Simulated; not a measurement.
**SnO2 (P4_2/mnm): the host for defect calculations**

Aim: the runs on the perfect crystal SnO2 (P4_2/mnm) that a defect calculation needs first.

Main program and level: unnamed code; plane-wave PAW DFT, PBEsol; relaxation of the defect-free supercell from random displacements, a test of the host's stability; PAW set soft_1.

**1. Starting point**

The structure is tetragonal, space group P4_2/mnm (No. 136). Conventional cell: a = 4.768 Å, b = 4.768 Å, c = 3.212 Å, α = 90.00°, β = 90.00°, γ = 90.00°. Sn has 6 O at 2.07 Å nearest. Nearest to O lie 3 Sn at 2.07 Å. Farther neighbours and most contacts between anions are not listed.

**2. Defect free supercell relaxed from displaced atoms**

The input displaces the atoms at random before the relaxation, so that it can leave a symmetric saddle if there is one.

The input, pristine.rattled/input.yaml:

```yaml
crystal:
  lattice:
    - [4.7678119669, 4.7678119669, 0.0]
    - [-4.7678119669, 4.7678119669, 0.0]
    - [0.0, 0.0, 6.4238051491]
  atoms:
    - { symbol: Sn, position: [0.0, 0.5, 0.25] }
    - { symbol: Sn, position: [0.5, 0.0, 0.25] }
    - { symbol: Sn, position: [0.0, 0.0, 0.0] }
    - { symbol: Sn, position: [0.5, 0.5, 0.0] }
    - { symbol: O, position: [0.0, 0.8062721487, 0.25] }
    - { symbol: O, position: [0.5, 0.3062721487, 0.25] }
    - { symbol: O, position: [0.0, 0.1937278513, 0.25] }
    - { symbol: O, position: [0.5, 0.6937278513, 0.25] }
    - { symbol: O, position: [0.3062721487, 0.0, 0.0] }
    - { symbol: O, position: [0.8062721487, 0.5, 0.0] }
    - { symbol: O, position: [0.1937278513, 0.5, 0.0] }
    - { symbol: O, position: [0.6937278513, 0.0, 0.0] }
    - { symbol: Sn, position: [0.0, 0.5, 0.75] }
    - { symbol: Sn, position: [0.5, 0.0, 0.75] }
    - { symbol: Sn, position: [0.0, 0.0, 0.5] }
    - { symbol: Sn, position: [0.5, 0.5, 0.5] }
    - { symbol: O, position: [0.0, 0.8062721487, 0.75] }
    - { symbol: O, position: [0.5, 0.3062721487, 0.75] }
    - { symbol: O, position: [0.0, 0.1937278513, 0.75] }
    - { symbol: O, position: [0.5, 0.6937278513, 0.75] }
    - { symbol: O, position: [0.3062721487, 0.0, 0.5] }
    - { symbol: O, position: [0.8062721487, 0.5, 0.5] }
    - { symbol: O, position: [0.1937278513, 0.5, 0.5] }
    - { symbol: O, position: [0.6937278513, 0.0, 0.5] }
basis:
  ecutwfc: 420
  xc_grid: 2
hamiltonian:
  xc: pbesol
  pseudopotentials: { kind: paw, paw: { folder: soft_1 }, xc_functional: pbe }
kpoints:
  mp_grid: { grid: [1, 1, 1], shift: [0.25, 0.25, 0.25] }
scf:
  occupations: { method: fermi_dirac, width: 0.01 }
  max_iter: 80
output:
  forces: true
relax:
  f_tol: 0.01
  max_steps: 120
  random_displacement: { amplitude: 0.08, seed: 6207 }
checkpoint:
  write: "../pristine.rattled.run"
  compress: false
  write_wavefunctions: false
  write_every: 100000
```

On the command line:

```sh
$ dft run input.yaml --threads 4 --pin off --max-ram 7536MiB --backend cpu --events-out ev --progress --plain --runs-dir out
```

Numbers of over 12 decimals in the logs are rounded to 6 here.

The log of the run:

```text
[... repeated set-up lines and file paths are left out, and long positions are rounded to six places ...]
Engine: dft, aarch64-unknown-linux-gnu
Pseudopotentials: kind: paw
Pseudopotential: Sn, paw, valence charge 14, recommended cutoff 420 eV (normal), soft_1/Sn.paw
Pseudopotential: O, paw, valence charge 6, recommended cutoff 420 eV (normal), soft_1/O.paw
Functional definition: PBEsol
  exchange = pbesol_x
  correlation = pbesol_c
Crystal: 24 atoms, lattice volume = 292.052 Å³
Basis set: ecut = 420 eV, 5725 PW (Γ), exchange–correlation on 96×96×90 points (8 copies of the dense FFT grid, shifted against one another)
Bands: 128, of which v1, the nominal top of the filled ones, is band 104 counted from 1 (103 counted from 0)
Symmetry: 1 space group operations
k-points: 1
Non-local potential: Sn, projectors of the file, l = 0: 2, l = 1: 2, l = 2: 2, l = 3: 1
Non-local potential: O, projectors of the file, l = 0: 2, l = 1: 2, l = 2: 1
PAW form: soft (Blöchl's): semilocal exchange-correlation on the pseudo side does not see the compensation charge
PAW frozen core: Sn, regenerated for the run's functional, and the local potential with it (the file was generated under x = pbe(κ = 0.804, μ = 0.219515), c = pbe(β = 0.066725))
PAW frozen core: O, regenerated for the run's functional, and the local potential with it (the file was generated under x = pbe(κ = 0.804, μ = 0.219515), c = pbe(β = 0.066725))
PAW one-centre angular grid: Sn, 590 points (default); XC on 64 Gauss nodes
PAW one-centre angular grid: O, 110 points (default); XC on 64 Gauss nodes
Initial density: superposition of atomic densities (chi_scale 0.1, normalization cell, long waves kept (reshape's long-wave potential 0.03 eV rms))
Initial wavefunctions: pseudopotential atomic-orbital guess
Functional: x = pbesol(κ = 0.804, μ = 0.123457), c = pbesol(β = 0.046)
SCF iter   1: F=—  HF=-56574.169494 eV  |F-HF|=—  |Δ(HF+E_count)|=         —  Δρ=6.95e-2  dr2=1.05e1  ethr=3.10e-3  ⟨swp⟩=6.0  Hψ=503  notcnv=0
preconditioner: auto → Resta (q_TF=auto, 2.578 Å⁻¹)  ε∞=3.5  [insulator: Δε(μ)=3.284 eV  Ē_g=19.788 eV  σ=0.010 eV  W_gap=1.00  n_scr=80 (ndim 8)  ℏωp=31.3 eV  f_vac=0.000  D(μ)=0.00/eV (n_scr^D=0)  ε∞_Penn≈3.5]
SCF iter   2: F=—  HF=-56572.333754 eV  |F-HF|=—  |Δ(HF+E_count)|=    1.84e0  Δρ=3.56e-2  dr2=2.75e0  ethr=3.10e-3  ⟨swp⟩=3.0  Hψ=260  notcnv=0  defer=16
SCF iter   3: F=—  HF=-56571.827651 eV  |F-HF|=—  |Δ(HF+E_count)|=   5.06e-1  Δρ=5.05e-3  dr2=6.62e-2  ethr=1.32e-3  ⟨swp⟩=3.0  Hψ=224  notcnv=0  defer=16
SCF iter   4: F=—  HF=-56571.838098 eV  |F-HF|=—  |Δ(HF+E_count)|=   1.04e-2  Δρ=9.66e-4  dr2=1.98e-3  ethr=3.18e-5  ⟨swp⟩=4.0  Hψ=225  notcnv=0  defer=16
SCF iter   5: F=—  HF=-56571.840110 eV  |F-HF|=—  |Δ(HF+E_count)|=   2.01e-3  Δρ=1.53e-4  dr2=9.39e-5  ethr=9.50e-7  ⟨swp⟩=2.0  Hψ=183  notcnv=0  defer=16
SCF iter   6: F=—  HF=-56571.840154 eV  |F-HF|=—  |Δ(HF+E_count)|=   4.34e-5  Δρ=4.73e-5  dr2=5.79e-6  ethr=4.52e-8  ⟨swp⟩=2.0  Hψ=185  notcnv=0  defer=16
SCF iter   7: F=-56571.840154 eV  HF=-56571.840154 eV  |F-HF|=6.62e-8  |Δ(HF+E_count)|=   5.22e-7  Δρ=1.40e-5  dr2=5.10e-7  ethr=1.20e-9  ⟨swp⟩=5.0  Hψ=423  notcnv=0
SCF 1 converged in 7 iterations: F = -56571.840154 eV  dr2 = 5.10e-7
  greatest PAW one-centre occupation: 0.997 electrons in one spin orbital (limit 2), on the Sn atom at site 13 (counted from 0), in its partial waves of l = 2
relax step   1: F+E_penalty+E_count = -56571.84015412 eV  Δ(F+E_penalty+E_count) = +0.000e0 eV  max|allowed force component| = 3.154e0 eV/Å  Δτ_max = 0.0000 Å  (7 SCF iters, dr2 threshold 2.50e-6 eV, accepted)
[... the SCF cycles and remarks between the steps are left out from here to the last step ...]
relax step   2: F+E_penalty+E_count = -56572.84162799 eV  Δ(F+E_penalty+E_count) = -1.001e0 eV  max|allowed force component| = 8.759e-1 eV/Å  Δτ_max = 0.1067 Å  (7 SCF iters, dr2 threshold 1.00e-4 eV, accepted)
relax step   3: F+E_penalty+E_count = -56572.90786111 eV  Δ(F+E_penalty+E_count) = -6.623e-2 eV  max|allowed force component| = 3.108e-1 eV/Å  Δτ_max = 0.2000 Å  (7 SCF iters, dr2 threshold 4.80e-5 eV, accepted)
relax step   4: F+E_penalty+E_count = -56572.98904388 eV  Δ(F+E_penalty+E_count) = -8.118e-2 eV  max|allowed force component| = 3.504e-2 eV/Å  Δτ_max = 0.1328 Å  (7 SCF iters, dr2 threshold 7.45e-6 eV, accepted)
relax step   5: F+E_penalty+E_count = -56572.98622013 eV  Δ(F+E_penalty+E_count) = +2.824e-3 eV  max|allowed force component| = 1.495e-2 eV/Å  Δτ_max = 0.0347 Å  (7 SCF iters, rejected (line search))
relax step   6: F+E_penalty+E_count = -56572.98953249 eV  Δ(F+E_penalty+E_count) = -4.886e-4 eV  max|allowed force component| = 1.939e-2 eV/Å  Δτ_max = 0.0100 Å  (7 SCF iters, accepted)
SCF iter   1: F=—  HF=-56572.989814 eV  |F-HF|=—  |Δ(HF+E_count)|=         —  Δρ=4.20e-4  dr2=1.65e-4  ethr=6.27e-7  ⟨swp⟩=4.0  Hψ=335  notcnv=0  defer=17
SCF iter   2: F=—  HF=-56572.989781 eV  |F-HF|=—  |Δ(HF+E_count)|=   3.25e-5  Δρ=2.12e-4  dr2=4.61e-5  ethr=7.95e-8  ⟨swp⟩=1.0  Hψ=148  notcnv=0  defer=17
SCF iter   3: F=—  HF=-56572.989694 eV  |F-HF|=—  |Δ(HF+E_count)|=   8.72e-5  Δρ=2.96e-5  dr2=2.37e-6  ethr=2.22e-8  ⟨swp⟩=3.0  Hψ=248  notcnv=0  defer=17
SCF iter   4: F=—  HF=-56572.989694 eV  |F-HF|=—  |Δ(HF+E_count)|=   1.50e-7  Δρ=2.69e-5  dr2=1.68e-6  ethr=1.14e-9  ⟨swp⟩=2.0  Hψ=175  notcnv=0  defer=17
SCF iter   5: F=-56572.989694 eV  HF=-56572.989694 eV  |F-HF|=1.47e-8  |Δ(HF+E_count)|=   3.37e-7  Δρ=4.48e-6  dr2=3.72e-8  ethr=4.81e-11  ⟨swp⟩=4.0  Hψ=540  notcnv=0
SCF 7 converged in 5 iterations: F = -56572.989694 eV  dr2 = 3.72e-8
relax step   7: F+E_penalty+E_count = -56572.98969378 eV  Δ(F+E_penalty+E_count) = -1.613e-4 eV  max|allowed force component| = 1.964e-3 eV/Å  Δτ_max = 0.0036 Å  (5 SCF iters, accepted)
SCF converged after 5 iterations
Free energy (F): -56572.989694 eV
Harris-Foulkes:  -56572.989694 eV  (|F-HF|=1.47e-8)
Internal energy: -56572.989694 eV  (E = F + TS)
E sigma→0 (E₀):  -56572.989694 eV
Fermi energy:    10.372061 eV
--- Per-component energies (eV) ---
  E_band       = -535.439708
  E_kinetic    = 4060.357641
  E_local      = -12791.995646  (includes V_loc(G=0)·N_el)
  E_nonlocal   = 2023.767536
  E_hartree    = 5795.872691
  E_xc         = -2120.518940
  E_vxc        = -2087.498919  (∫ρ·V_xc dr)
  E_paw        = -36917.123732  (= ΣΔE_a)
  E_vpaw       = -3331.829739  (= ΣTr[D̂ρ^β])
  E_aug_tail   = 0.015626  (compensation charges beyond the density's cutoff)
  E_ewald      = -16626.208194
  E_core_change = 2.843323  (= ΣΔE_core)
  E_smearing   = -0.000000  (= −TS)
  E_closure    = 0.000000  (closes the sum)
  Σ components = -56572.989694   (vs F -56572.989694, Δ=0.00e0)
--- Forces (eV/Å), atoms counted from 1 ---
  atom   1  Sn     0.00099518     0.00030557    -0.00093546
  atom   2  Sn    -0.00125578    -0.00010383     0.00098018
  atom   3  Sn     0.00092734     0.00060310    -0.00080022
  atom   4  Sn    -0.00017830    -0.00127491     0.00038584
  atom   5  O     -0.00019898    -0.00128889    -0.00008621
  atom   6  O     -0.00092366    -0.00008455    -0.00110398
  atom   7  O      0.00023742     0.00015418     0.00016615
  atom   8  O     -0.00124204    -0.00052694    -0.00068530
  atom   9  O      0.00060283     0.00016164    -0.00074850
  atom  10  O      0.00085864    -0.00196319     0.00052558
  atom  11  O     -0.00142491     0.00001828     0.00182602
  atom  12  O      0.00094769     0.00054317    -0.00006811
  atom  13  Sn     0.00106982     0.00086300    -0.00102560
  atom  14  Sn     0.00010231    -0.00024310     0.00078197
  atom  15  Sn    -0.00145389     0.00087910    -0.00026999
  atom  16  Sn     0.00050983     0.00000226     0.00072657
  atom  17  O     -0.00033490     0.00001742     0.00071111
  atom  18  O      0.00060529    -0.00004897    -0.00054292
  atom  19  O      0.00123222     0.00098581     0.00097609
  atom  20  O      0.00002228    -0.00017039     0.00037900
  atom  21  O     -0.00115313    -0.00015433     0.00005118
  atom  22  O      0.00123449    -0.00059612    -0.00017669
  atom  23  O     -0.00114537     0.00180615    -0.00081487
  atom  24  O      0.00000803     0.00013735    -0.00025988
  max |Σ_I F_I| component: 4.24e-5 eV/Å
--- Relaxed structure (7 steps of the walk, 6 accepted, 0 SCFs on fresh bases) ---
  F+E_penalty+E_count = -56572.98969378 eV   max|allowed force component| = 1.964e-3 eV/Å
  atoms:
    - { symbol: Sn, position: [0.000545, 0.499361, 0.249807] }
    - { symbol: Sn, position: [0.500552, -0.000652, 0.249783] }
    - { symbol: Sn, position: [0.000527, -0.000631, -0.000208] }
    - { symbol: Sn, position: [0.500557, 0.499363, -0.000203] }
    - { symbol: O, position: [0.004583, 0.805720, 0.249904] }
    - { symbol: O, position: [0.504565, 0.305709, 0.249924] }
    - { symbol: O, position: [-0.003470, 0.193002, 0.249679] }
    - { symbol: O, position: [0.496603, 0.692991, 0.249686] }
    - { symbol: O, position: [0.306890, 0.003348, -8.834398200842991e-5] }
    - { symbol: O, position: [0.806913, 0.503429, -8.309586433031818e-5] }
    - { symbol: O, position: [0.194198, 0.495324, -0.000333] }
    - { symbol: O, position: [0.694172, -0.004612, -0.000330] }
    - { symbol: Sn, position: [0.000527, 0.499357, 0.749806] }
    - { symbol: Sn, position: [0.500537, -0.000638, 0.749782] }
    - { symbol: Sn, position: [0.000547, -0.000662, 0.499792] }
    - { symbol: Sn, position: [0.500538, 0.499357, 0.499798] }
    - { symbol: O, position: [0.004548, 0.805714, 0.749908] }
    - { symbol: O, position: [0.504525, 0.305720, 0.749920] }
    - { symbol: O, position: [-0.003523, 0.192998, 0.749662] }
    - { symbol: O, position: [0.496565, 0.693004, 0.749678] }
    - { symbol: O, position: [0.306908, 0.003303, 0.499901] }
    - { symbol: O, position: [0.806896, 0.503413, 0.499917] }
    - { symbol: O, position: [0.194180, 0.495285, 0.499695] }
    - { symbol: O, position: [0.694186, -0.004629, 0.499674] }
```

Wall time 45 s (4 threads of Arm Neoverse N1, shared host); peak memory 0.49 GiB.

Step by step:

| step | energy less that of the first step (eV) | largest force component (eV/Å) |
| --- | --- | --- |
| 1 | 0.0000 | 3.1543 |
| 2 | -1.0015 | 0.8759 |
| 3 | -1.0677 | 0.3108 |
| 4 | -1.1489 | 0.0350 |
| 5 | -1.1461 | 0.0149 |
| 6 | -1.1494 | 0.0194 |
| 7 | -1.1495 | 0.0020 |

Relaxation step 5 was tried and not accepted.

The atoms that moved most (Å, from the sites as typed, ahead of the random displacement, the mean shift of all atoms taken out):

| atom | dx | dy | dz | length |
| --- | --- | --- | --- | --- |
| O23 | 0.019 | -0.020 | -0.001 | 0.027 |
| O10 | -0.019 | 0.020 | 0.001 | 0.027 |
| O19 | -0.019 | -0.020 | -0.001 | 0.027 |
| O22 | -0.019 | 0.020 | 0.001 | 0.027 |
| O5 | 0.019 | 0.020 | 0.001 | 0.027 |
| O11 | 0.019 | -0.020 | -0.001 | 0.027 |
| O6 | 0.019 | 0.020 | 0.001 | 0.027 |
| O7 | -0.019 | -0.020 | -0.001 | 0.027 |

Final coordinates:

```xyz
24
Lattice="4.7678 4.7678 0.0000 -4.7678 4.7678 0.0000 0.0000 0.0000 6.4238" Properties=species:S:1:pos:R:3 pbc="T T T"
Sn   -2.3783    2.3835    1.6047
Sn    2.3896    2.3834    1.6046
Sn    0.0055   -0.0005   -0.0013
Sn    0.0057    4.7674   -0.0013
O    -3.8197    3.8634    1.6053
O     0.9481    3.8632    1.6055
O    -0.9367    0.9037    1.6039
O    -0.9363    5.6718    1.6039
O     1.4472    1.4792   -0.0006
O     1.4470    6.2475   -0.0005
O    -1.4357    3.2875   -0.0021
O     3.3317    3.2877   -0.0021
Sn   -2.3783    2.3834    4.8166
Sn    2.3895    2.3834    4.8165
Sn    0.0058   -0.0006    3.2106
Sn    0.0056    4.7673    3.2106
O    -3.8198    3.8632    4.8173
O     0.9479    3.8631    4.8173
O    -0.9370    0.9034    4.8157
O    -0.9366    5.6716    4.8158
O     1.4475    1.4790    3.2113
O     1.4470    6.2473    3.2114
O    -1.4356    3.2872    3.2099
O     3.3318    3.2877    3.2098
```

The relaxation ends 48 meV an atom lower than the displaced start, with a largest force component of 0.0020 eV/Å.

**3. Results**

| Item | Value |
| --- | --- |
| symmetric supercell less the displaced and relaxed one | 0.000 eV |

What this shows: The energy fell by 1.150 eV from the randomly displaced start; against the sites as typed, O23 ends farthest off, by 0.03 Å, once the mean shift is taken out. The displaced cell ends within 0.01 eV of the symmetric one, so no lower structure shows in this supercell. All at zero temperature.

[Logs are printed without paths, hosts, clocks, repeated set-up lines and the standing remarks that a program may print on its own settings, such as how far it seeks lower states.]

[Hosts, paths, dates, database ids (printed as entryN), source tags and the programs' standing remarks are cut or masked in the printed files.]

[Runs of the host that timed out are not shown.]

[For some hosts the program warned that the k-mesh of the response run may be too coarse for force constants and the static dielectric constant; such warnings are not always shown.]
